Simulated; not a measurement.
# Carriers in Ga2O3

How do electrons and holes move in Ga2O3? Find the band edges, their curvature and the transport coefficients against doping.

Main program and level: unnamed code; DFT PBEsol, scalar-relativistic, plane waves, PAW; PAW set soft_1.

This is a report of a sequence of runs, with most program output left out.

## 1. The structure

Symmetry: Cmcm, No. 63, orthorhombic system. Conventional cell: a = 2.820 Å, b = 9.394 Å, c = 7.284 Å, α = 90.00°, β = 90.00°, γ = 90.00°. Ga has 6 O at 1.96 to 2.17 Å nearest. Nearest to Ga lie 6 O at 1.98 to 2.08 Å. O has 4 Ga at 1.98 to 2.17 Å nearest. Nearest to O lie 4 Ga at 1.96 to 2.08 Å. Farther neighbours and most contacts between anions are not listed.

## 2. A first look on a coarse mesh

A coarse mesh with broad smearing shows cheaply whether there is a gap and how far the cell is from rest. The later settings follow from it.

File input.yaml:

```yaml
crystal:
  lattice:
    - [1.410195, -4.697196, 0.0]
    - [1.410195, 4.697196, 0.0]
    - [0.0, 0.0, 7.284028]
  atoms:
    - { symbol: Ga, position: [0.248024, 0.751976, 0.75] }
    - { symbol: Ga, position: [0.751976, 0.248024, 0.25] }
    - { symbol: Ga, position: [0.0, 0.0, 0.0] }
    - { symbol: Ga, position: [0.0, 0.0, 0.5] }
    - { symbol: O, position: [0.363125, 0.636875, 0.425233] }
    - { symbol: O, position: [0.636875, 0.363125, 0.574767] }
    - { symbol: O, position: [0.636875, 0.363125, 0.925233] }
    - { symbol: O, position: [0.363125, 0.636875, 0.074767] }
    - { symbol: O, position: [0.107034, 0.892966, 0.25] }
    - { symbol: O, position: [0.892966, 0.107034, 0.75] }
kpoints:
  mp_grid: { grid: [6, 6, 4] }
hamiltonian:
  xc: pbesol
  pseudopotentials: { kind: paw, paw: { folder: soft_1 }, xc_functional: pbe }
scf:
  occupations: { method: gaussian, width: 0.1 }
output:
  forces: true
  stress: true
  eigenvalues: true
basis:
  ecutwfc: 600.0
```

Started as:

```console
$ dft run input.yaml --threads 8 --pin off --max-ram 16384MiB --backend cpu --events-out ev --progress --plain --runs-dir out
```

Elapsed: 3.4 s, on 8 threads of Arm Neoverse V1, shared host; peak memory 0.85 GiB; 25 s of CPU time.

Numbers from this step:

| Quantity | Value |
| --- | --- |
| free energy | -18339.2733 eV |
| pressure | -7.825 GPa |
| energy per atom | -1833.9273 eV |
| volume per atom | 9.650 Å³/atom |
| VBM k | 0, 0.1667, 0 |
| CBM k | 0, 0, 0 |
| gap on the ground-state mesh | 1.171 eV |
| direct gap on the ground-state mesh | 1.171 eV |

Force by atom:

```tsv
atom	x (eV/Å)	y (eV/Å)	z (eV/Å)	size
Ga1	0.000	-0.061	0.000	0.061
Ga2	0.000	0.061	0.000	0.061
Ga3	0.000	0.000	0.000	0.000
Ga4	0.000	0.000	0.000	0.000
O5	0.000	-0.073	0.003	0.073
O6	0.000	0.073	-0.003	0.073
O7	0.000	0.073	0.003	0.073
O8	0.000	-0.073	-0.003	0.073
O9	0.000	-0.147	0.000	0.147
O10	0.000	0.147	0.000	0.147
```

The cell starts stretched (-7.8 GPa), and the mesh shows a gap of 1.17 eV.

## 3. Relaxation

Band edges move by tens of meV for each per cent of volume, so cell and ions are relaxed before anything is read from the bands.

Changes to input.yaml since step 2:

```diff
@@ -17,3 +17,3 @@
 kpoints:
-  mp_grid: { grid: [6, 6, 4] }
+  mp_grid: { grid: [8, 8, 4] }
 hamiltonian:
@@ -22,3 +22,3 @@
 scf:
-  occupations: { method: gaussian, width: 0.1 }
+  occupations: { method: gaussian, width: 0.02 }
 output:
@@ -27,3 +27,12 @@
   eigenvalues: true
+  write_density: true
+  write_potential: true
+  elf: true
+  volumetric_format: npy
 basis:
   ecutwfc: 600.0
+relax:
+  adjacent_minimum: "off"
+  f_tol: 0.005
+  max_steps: 80
+  cell: { stress_tol: 0.05 }
```

It took 40 s on 8 threads; peak memory 1 GiB; 5.1 min of CPU time.

Step by step:

```tsv
step	energy less that of the first step (eV)	largest force component (eV/Å)	pressure (GPa)	volume (Å³)
1	0.0000	0.1462	-7.82	96.50
2	-0.0796	0.0701	-3.16	94.07
3	-0.0955	0.0501	0.49	92.38
4	-0.0964	0.0327	0.10	92.50
5	-0.0965	0.0185	0.08	92.49
6	-0.0966	0.0044	0.01	92.49
7	-0.0966	0.0018	0.00	92.48
8*	-0.0963	0.0017	0.00	92.48
```

Relaxation steps marked * repeat the geometry before them on a plane-wave basis chosen anew for their cell, so energy and pressure can jump there.

Forces are held to the 8 operations that the run works with; a distortion that breaks them can't arise in this run.

```tsv
conventional cell, symmetrised	before	after	change
a (Å)	2.820	2.789	-1.1 %
b (Å)	9.394	9.276	-1.3 %
c (Å)	7.284	7.150	-1.8 %
volume (Å³/atom)	9.65	9.25	-4.2 %
```

The atoms that moved most (Å, as changes of fractional coordinates times the final cell):

```tsv
atom	dx	dy	dz	length
O10	0.000	-0.016	0.000	0.016
O9	0.000	0.016	0.000	0.016
O8	0.000	0.012	-0.004	0.013
O7	0.000	-0.012	0.004	0.013
O5	0.000	0.012	0.004	0.013
O6	0.000	-0.012	-0.004	0.013
```

This step gave:

```
free energy                         : -18339.3729 eV
pressure                            : -0.002128 GPa
energy per atom                     : -1833.9373 eV
volume per atom                     : 9.248 Å³/atom
VBM k                               : 0, 0.125, 0
gap on the ground-state mesh        : 1.489 eV
direct gap on the ground-state mesh : 1.530 eV
```

Electrostatic potential energy in the bc plane of the conventional cell at fractional x = 0.000, with atoms of Ga and O within 0.2 Å of it. With pseudopotentials it is smooth inside the atoms' cores, unlike the true potential.

Ten even steps from '_' (-29 eV) to '@' (47 eV), each cell a mean:
```
@@##==++++++++++++==++++++++==..____--++++++++==++@@
++====++++++==++++++++++++++==..____::++++++++====++
====++++==========++++++++++++--....==++++++++======
++++++====++%%**====++++++++++++====++++++==::..::==
++++++====%%@@@@++==++++++++++++++++++++++--______==
++++++====##@@%%++==++++++++++++++++++++++==______==
==++++++====++++==++++++++++++==----++++++++--::--==
======++++========++++++++++++::____--++++++++++====
##++==++++++++++++++++++++++==..____::++++++++====##
@@%%====++++++++==----++++++++::__..==++++++++==++@@
@@##==++++++++++..____--++++++++==++++++++++++==++@@
++====++++++++==______--++++++++++++++==++++++====++
========++++++++::....==++++++++++==========++++====
++--....--++++++++==++++++++++++++==++####====++++++
++..____..++++++++++++++++++++++++==##@@@@++==++++++
++::____::++++++++++++++++++++++++==##@@@@++==++++++
====::--==++++++==--==++++++++++++====++++====++++++
======++++++++==..____==++++++++++++========++++====
##++==++++++++==______--++++++++++++++++++++++====##
@@%%====++++++++::__..==++++++==----++++++++++==++@@
```
Columns run along b (9.3 Å; values clipped at the 3rd and 97th percentile), rows up along c (7.2 Å), edges of the conventional cell, whose origin can differ from the input's. Atoms in or near the plane, at fractional coordinates: Ga at (0.75, 0.25), Ga at (0.25, 0.75), Ga at (0.00, 0.50), Ga at (0.00, 0.00), O at (0.64, 0.93), O at (0.36, 0.07), O at (0.36, 0.43), O at (0.64, 0.57), O at (0.89, 0.75), O at (0.11, 0.25).

ELF in the bc plane of the conventional cell at fractional x = 0.000, with atoms of Ga and O within 0.2 Å of it. It is the smooth field of the valence electrons, not physical close to the nuclei.

Values, 11 rows by 16 columns, each cell a mean:
```
0.07 0.14 0.09 0.07 0.24 0.52 0.43 0.17 0.36 0.71 0.59 0.74 0.16 0.06 0.15 0.10
0.17 0.11 0.12 0.13 0.12 0.12 0.06 0.04 0.28 0.70 0.73 0.56 0.16 0.45 0.66 0.47
0.26 0.06 0.14 0.06 0.05 0.14 0.08 0.03 0.04 0.15 0.21 0.15 0.28 0.70 0.54 0.74
0.18 0.09 0.13 0.12 0.11 0.13 0.06 0.03 0.20 0.59 0.67 0.45 0.18 0.57 0.73 0.60
0.11 0.14 0.10 0.09 0.16 0.34 0.27 0.11 0.38 0.72 0.56 0.73 0.16 0.11 0.22 0.14
0.06 0.13 0.07 0.06 0.54 0.78 0.72 0.40 0.23 0.61 0.77 0.61 0.10 0.06 0.13 0.06
0.17 0.34 0.27 0.10 0.57 0.66 0.69 0.54 0.10 0.12 0.21 0.15 0.11 0.11 0.13 0.14
0.58 0.72 0.69 0.33 0.23 0.49 0.48 0.21 0.03 0.05 0.13 0.10 0.07 0.14 0.09 0.13
0.65 0.65 0.68 0.40 0.17 0.32 0.30 0.12 0.03 0.06 0.14 0.08 0.06 0.13 0.08 0.13
0.26 0.49 0.41 0.13 0.50 0.71 0.73 0.50 0.08 0.06 0.12 0.13 0.13 0.12 0.12 0.14
0.07 0.13 0.07 0.07 0.60 0.73 0.69 0.47 0.18 0.50 0.69 0.48 0.09 0.07 0.13 0.07
```
Columns run along b (9.3 Å), rows up along c (7.2 Å), edges of the conventional cell, whose origin can differ from the input's. Atoms in or near the plane, at fractional coordinates: Ga at (0.75, 0.25), Ga at (0.25, 0.75), Ga at (0.00, 0.50), Ga at (0.00, 0.00), O at (0.64, 0.93), O at (0.36, 0.07), O at (0.36, 0.43), O at (0.64, 0.57), O at (0.89, 0.75), O at (0.11, 0.25).

Valence density in the bc plane of the conventional cell at fractional x = 0.000, with atoms of Ga and O within 0.2 Å of it. It is the smooth field of the valence electrons, not physical close to the nuclei.

Ten steps, logarithmic in the rise over the least value, from '_' (0 e/Å³) to '@' (37 e/Å³), each cell a mean:
```
%%++..__________..::::..____::==**++--..______..--##
==::..______________________::==****--..______....--
..________..::..____________..--++==::..____..::::..
________..==**++::____________..::::..____::==++==::
________::**@@%%--..____________________..--++**++--
________..**%%##--..____________....____..::++**++::
________..::==--..__________..::----::____..------..
::..________..______________::==++++--..____......::
**--..__________......______::==****--..______..::++
@@**::________..::----..____..--++==::..______..--%%
%%++..________::==**++--..____..::::..________..--##
==::..________::++**++--..______________________..--
..::::::..____..==++==::____________..::....______..
..--====--..__....::::..__________..--**++::________
..==****==::______________________::**@@%%==..______
..==++++--..____......____________..++%%##--..______
..::----::..__..::----..__________..::==--..________
::......______::==**++--..____________....______....
**--..________::++**++--..______....__________..::++
@@**::________..==++==::..__..::----::________..--%%
```
Columns run along b (9.3 Å), rows up along c (7.2 Å), edges of the conventional cell, whose origin can differ from the input's. Atoms in or near the plane, at fractional coordinates: Ga at (0.75, 0.25), Ga at (0.25, 0.75), Ga at (0.00, 0.50), Ga at (0.00, 0.00), O at (0.64, 0.93), O at (0.36, 0.07), O at (0.36, 0.43), O at (0.64, 0.57), O at (0.89, 0.75), O at (0.11, 0.25).

## 4. Tighter thresholds

The runs that follow take small differences, which need a base closer to rest than an ordinary relaxation gives.

File input.yaml:

```yaml
crystal:
  lattice:
    - [1.394416882, -4.6378513661, 0.0]
    - [1.394416882, 4.6378513661, 0.0]
    - [0.0, 0.0, 7.1500988873]
  atoms:
    - { symbol: Ga, position: [0.2483600137, 0.7516399863, 0.75] }
    - { symbol: Ga, position: [0.7516399863, 0.2483600137, 0.25] }
    - { symbol: Ga, position: [0.0, 0.0, 0.0] }
    - { symbol: Ga, position: [0.0, 0.0, 0.5] }
    - { symbol: O, position: [0.361811124, 0.638188876, 0.4257830861] }
    - { symbol: O, position: [0.638188876, 0.361811124, 0.5742169139] }
    - { symbol: O, position: [0.638188876, 0.361811124, 0.9257830861] }
    - { symbol: O, position: [0.361811124, 0.638188876, 0.0742169139] }
    - { symbol: O, position: [0.1053243998, 0.8946756002, 0.25] }
    - { symbol: O, position: [0.8946756002, 0.1053243998, 0.75] }
kpoints:
  mp_grid: { grid: [8, 8, 4] }
hamiltonian:
  xc: pbesol
  pseudopotentials: { kind: paw, paw: { folder: soft_1 }, xc_functional: pbe }
scf:
  occupations: { method: fixed }
output:
  forces: true
  stress: true
  eigenvalues: true
basis:
  ecutwfc: 600.0
relax:
  adjacent_minimum: "off"
  f_tol: 0.001
  max_steps: 60
  cell: { stress_tol: 0.01 }
```

The job ended after 19 s (8 threads; peak memory 0.97 GiB).

Little changed from the start: no atom moved by 0.005 Å and no cell edge by 0.1 %.

This step gave:

- pressure: -2.92e-4 GPa
- gap on the ground-state mesh: 1.488 eV

## 5. Bands over the whole zone

A mesh of 12×12×6 points at fixed density shows where the extrema lie and feeds the interpolation.

File input.yaml:

```yaml
crystal:
  lattice:
    - [1.3945063439, -4.6378432541, 0.0]
    - [1.3945063439, 4.6378432541, 0.0]
    - [0.0, 0.0, 7.1493966736]
  atoms:
    - { symbol: Ga, position: [0.2483981995, 0.7516018005, 0.75] }
    - { symbol: Ga, position: [0.7516018005, 0.2483981995, 0.25] }
    - { symbol: Ga, position: [0.0, 0.0, 0.0] }
    - { symbol: Ga, position: [0.0, 0.0, 0.5] }
    - { symbol: O, position: [0.3618103884, 0.6381896116, 0.42580924] }
    - { symbol: O, position: [0.6381896116, 0.3618103884, 0.57419076] }
    - { symbol: O, position: [0.6381896116, 0.3618103884, 0.92580924] }
    - { symbol: O, position: [0.3618103884, 0.6381896116, 0.07419076] }
    - { symbol: O, position: [0.1052975012, 0.8947024988, 0.25] }
    - { symbol: O, position: [0.8947024988, 0.1052975012, 0.75] }
kpoints:
  mp_grid: { grid: [8, 8, 4] }
  band_path:
    path:
      - [[0.0, 0.0, 0.0], [-0.5, 0.5, 0.0], [-0.2726021, 0.7273979, 0.0]]
      - [[0.2726021, 0.2726021, 0.0], [0.0, 0.0, 0.0], [0.0, 0.0, 0.5], [0.2726021, 0.2726021, 0.5]]
      - [[-0.2726021, 0.7273979, 0.5], [-0.5, 0.5, 0.5], [-0.5, 0.5, 0.0]]
      - [[0.0, 0.0, 0.0], [0.0, 0.5, 0.0], [0.0, 0.5, 0.5], [0.0, 0.0, 0.5], [-0.5, 0.5, 0.5]]
    npoints: 8
hamiltonian:
  xc: pbesol
  pseudopotentials: { kind: paw, paw: { folder: soft_1 }, xc_functional: pbe }
scf:
  occupations: { method: gaussian, width: 0.01 }
  n_extra_bands: 16
output:
  eigenvalues: true
  boltztrap: { nscf_kmesh: [12, 12, 6] }
basis:
  ecutwfc: 600.0
checkpoint:
  read: start.run
  write: ck
  compress: false
  write_wavefunctions: false
  write_every: 100000
```

Wall time 16 s (8 threads); peak memory 1.1 GiB.

Electronic bands along the path, in eV, zero at the Fermi level of the run; v1 is the highest filled band, c1 the lowest empty one:

```tsv
point	v4	v3	v2	v1	c1	c2	c3	c4
Γ	-1.67	-1.63	-1.29	-0.79	0.74	3.55	5.43	6.69
halfway	-1.61	-1.53	-1.28	-0.93	2.04	3.56	4.89	5.99
Y	-1.61	-1.38	-1.22	-1.21	3.31	3.40	4.68	5.45
halfway	-2.12	-2.10	-1.32	-0.91	4.15	4.44	5.41	5.86
C0	-2.17	-1.91	-1.70	-1.28	2.40	3.55	5.70	6.79
jump to Σ0	-2.17	-1.91	-1.70	-1.28	2.40	3.55	5.70	6.79
halfway	-2.02	-1.48	-1.35	-0.94	3.83	4.50	4.78	6.68
Γ	-1.67	-1.63	-1.29	-0.79	0.74	3.55	5.43	6.69
halfway	-1.68	-1.64	-1.60	-1.31	1.48	3.38	5.38	6.65
Z	-1.63	-1.63	-1.62	-1.62	2.60	2.60	5.84	5.84
halfway	-1.57	-1.57	-1.14	-1.14	4.09	4.09	5.70	5.70
A0	-1.92	-1.92	-1.14	-1.14	3.41	3.41	5.81	5.81
jump to E0	-1.92	-1.92	-1.14	-1.14	3.41	3.41	5.81	5.81
halfway	-2.07	-2.07	-1.33	-1.33	4.33	4.33	5.71	5.71
T	-1.54	-1.54	-1.41	-1.41	3.73	3.73	5.00	5.00
halfway	-1.63	-1.42	-1.42	-1.31	3.46	3.65	4.64	5.52
Y	-1.61	-1.38	-1.22	-1.21	3.31	3.40	4.68	5.45
jump to Γ	-1.67	-1.63	-1.29	-0.79	0.74	3.55	5.43	6.69
halfway	-1.84	-1.52	-1.43	-0.89	3.71	4.50	5.05	6.57
S	-1.88	-1.66	-1.58	-1.47	2.25	3.61	5.78	6.70
halfway	-1.84	-1.72	-1.39	-1.24	2.62	3.69	5.62	6.43
R	-1.78	-1.78	-1.12	-1.12	3.36	3.36	5.85	5.85
halfway	-1.80	-1.80	-1.15	-1.15	4.06	4.06	5.78	5.78
Z	-1.63	-1.63	-1.62	-1.62	2.60	2.60	5.84	5.84
halfway	-1.60	-1.60	-1.39	-1.39	3.15	3.15	5.28	5.28
T	-1.54	-1.54	-1.41	-1.41	3.73	3.73	5.00	5.00
```

On this path the gap is indirect, 1.49 eV, with the valence top between Σ0 and Γ and the conduction bottom at Γ. The least direct gap is 1.53 eV.

## 6. Locating the extrema

An extremum need not lie on a mesh point. Small steps around each candidate give slope and curvature, and a Newton step moves towards the true extremum.

input.yaml, the sections that differ from step 5:

```yaml
kpoints:
  mp_grid: { grid: [8, 8, 4] }
output:
  eigenvalues: true
  eigenstates:
    kpoints:
      - [0.0, 0.083333333, 0.0]
      - [0.016254359, 0.099587693, 0.0]
      - [-0.054058679, 0.137392012, 0.0]
      - [0.0, 0.083333333, 0.083333333]
      - [-0.026731691, 0.133052159, 0.0]
      - [0.049718826, 0.056601643, 0.0]
      - [0.011493568, 0.094826901, 0.058925565]
      - [0.011493568, 0.094826901, -0.058925565]
      - [-0.038225258, 0.121558592, 0.058925565]
      - [-0.038225258, 0.121558592, -0.058925565]
      - [-0.016254359, 0.067078974, 0.0]
      - [0.054058679, 0.029274655, 0.0]
      - [0.0, 0.083333333, -0.083333333]
      - [0.026731691, 0.033614507, 0.0]
      - [-0.049718826, 0.110065024, 0.0]
      - [-0.011493568, 0.071839766, -0.058925565]
      - [-0.011493568, 0.071839766, 0.058925565]
      - [0.038225258, 0.045108075, -0.058925565]
      - [0.038225258, 0.045108075, 0.058925565]
# crystal, hamiltonian, scf, basis, checkpoint: as in step 5
```

Run time: 5.6 s. Hardware: 8 threads; peak memory 0.96 GiB.

## 7. Locating the extrema

input.yaml, the sections that differ from step 6:

```yaml
output:
  eigenvalues: true
  eigenstates:
    kpoints:
      - [0.050448239, 0.070909307, 0.0]
      - [0.055866359, 0.076327427, 0.0]
      - [0.03242868, 0.088928867, 0.0]
      - [0.050448239, 0.070909307, 0.027777778]
      - [0.041537676, 0.087482249, 0.0]
      - [0.067021181, 0.061998744, 0.0]
      - [0.054279429, 0.074740497, 0.019641855]
      - [0.054279429, 0.074740497, -0.019641855]
      - [0.037706487, 0.08365106, 0.019641855]
      - [0.037706487, 0.08365106, -0.019641855]
      - [0.04503012, 0.065491188, 0.0]
      - [0.068467799, 0.052889748, 0.0]
      - [0.050448239, 0.070909307, -0.027777778]
      - [0.059358803, 0.054336365, 0.0]
      - [0.033875297, 0.079819871, 0.0]
      - [0.04661705, 0.067078118, -0.019641855]
      - [0.04661705, 0.067078118, 0.019641855]
      - [0.063189992, 0.058167555, -0.019641855]
      - [0.063189992, 0.058167555, 0.019641855]
# crystal, kpoints, hamiltonian, scf, basis, checkpoint: as in step 6
```

It took 5.7 s on 8 threads; peak memory 0.96 GiB; 42 s of CPU time.

[end of part 1 of 2]

[Launcher and loader lines and one remark on files are left out of these logs.]

[Logs are printed without paths, hosts, clocks, repeated set-up lines and the standing remarks that a program may print on its own settings, such as how far it seeks lower states.]

[Hosts, paths, dates, database ids (printed as entryN), source tags and the programs' standing remarks are cut or masked in the printed files.]
